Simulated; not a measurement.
## SiC (P6_3mc): optical mode 5 B1 against strain, fitted and tested on a withheld row

System: SiC (P6_3mc), 4 C and 4 Si in the cell. From the study “SiC (P6_3mc): modes against biaxial strain in the (0001) plane, that of a and b”.

Method: DFT LDA, scalar-relativistic, plane waves, PAW; PAW set soft_1. Settings shared by all rows: cutoff 420 eV, 9×9×4 k-mesh. With the field response the log warns that the k mesh is coarse for the force constants too, so the frequencies are to be taken as unconverged. These are harmonic frequencies at zero temperature: anharmonic shifts, linewidths and thermal expansion are left out. The PAW files were made for PBE; the program adapts parts of them to the functional of the run, but their partial waves stay those of PBE, an approximation that was not tested in this session. Only the zone centre was solved, so an instability at another wavevector cannot show here.

Without the LO-TO term; optical modes are counted from below at rest and tracked from member to member by their patterns, and modes that stay within 0.3 cm⁻¹ of each other stand once; labels, where given, are those at rest; the 10 lowest of 14 levels; the edges not held and the atoms are relaxed in each cell.

The table, with one value held back:

```
strain (%)  optical mode 5 B1 (cm⁻¹)
        -4                    421.34
        -3                    417.78
        -2                    414.40
        -1                    411.22
         0                    408.19
         1                    405.31
         2                    402.58
         3                         ?
         4                    397.41
```

**Question.** Choose a law, fit it, and give the withheld optical mode 5 B1 (strain = 3 %).

**Law.** A mode that keeps its pattern shifts smoothly with strain, linearly at first; a cubic holds the slope and its change. In symbols, ω = c0 + c1 x + c2 x² + c3 x³, x in %, with optical mode 5 B1 in cm⁻¹.

**Fit.** Least squares on 8 rows gives c0 = 408.192, c1 = -2.9468, c2 = 0.074038 and c3 = -0.0027871.

```
strain (%)  computed      fit  computed − fit
        -4    421.34  421.342          -0.002
        -3    417.78  417.774           0.006
        -2    414.40  414.404          -0.004
        -1    411.22  411.216           0.004
         0    408.19  408.192          -0.002
         1    405.31  405.316          -0.006
         2    402.58  402.572           0.008
         4    397.41  397.411          -0.001
```

At zero strain the mode shifts by -2.95 cm⁻¹, or -0.722 %, for each percent of strain.

**Prediction.** At strain = 3 % the law predicts 399.943 cm⁻¹. The computed value is 399.94 cm⁻¹, within one unit of its last digit of the prediction. The row lies between fitted rows, so this is an interpolation. The miss is of the size of the rounding of the printed values.

Wall times in the study that this comes from, which may hold more runs than are used here (LDA, SiC, 8 atoms, k-mesh 9×9×4, cutoff 420 eV), all on 8 threads of Arm Neoverse N1, shared host:

| run | runs | wall time |
| --- | --- | --- |
| cell relaxation | 10 | 7.9 to 14 s each |
| DFPT phonons | 9 | 61 to 69 s each |

[Logs are printed without paths, hosts, clocks, repeated set-up lines and the standing remarks that a program may print on its own settings, such as how far it seeks lower states.]

[Hosts, paths, dates, database ids (printed as entryN), source tags and the programs' standing remarks are cut or masked in the printed files.]
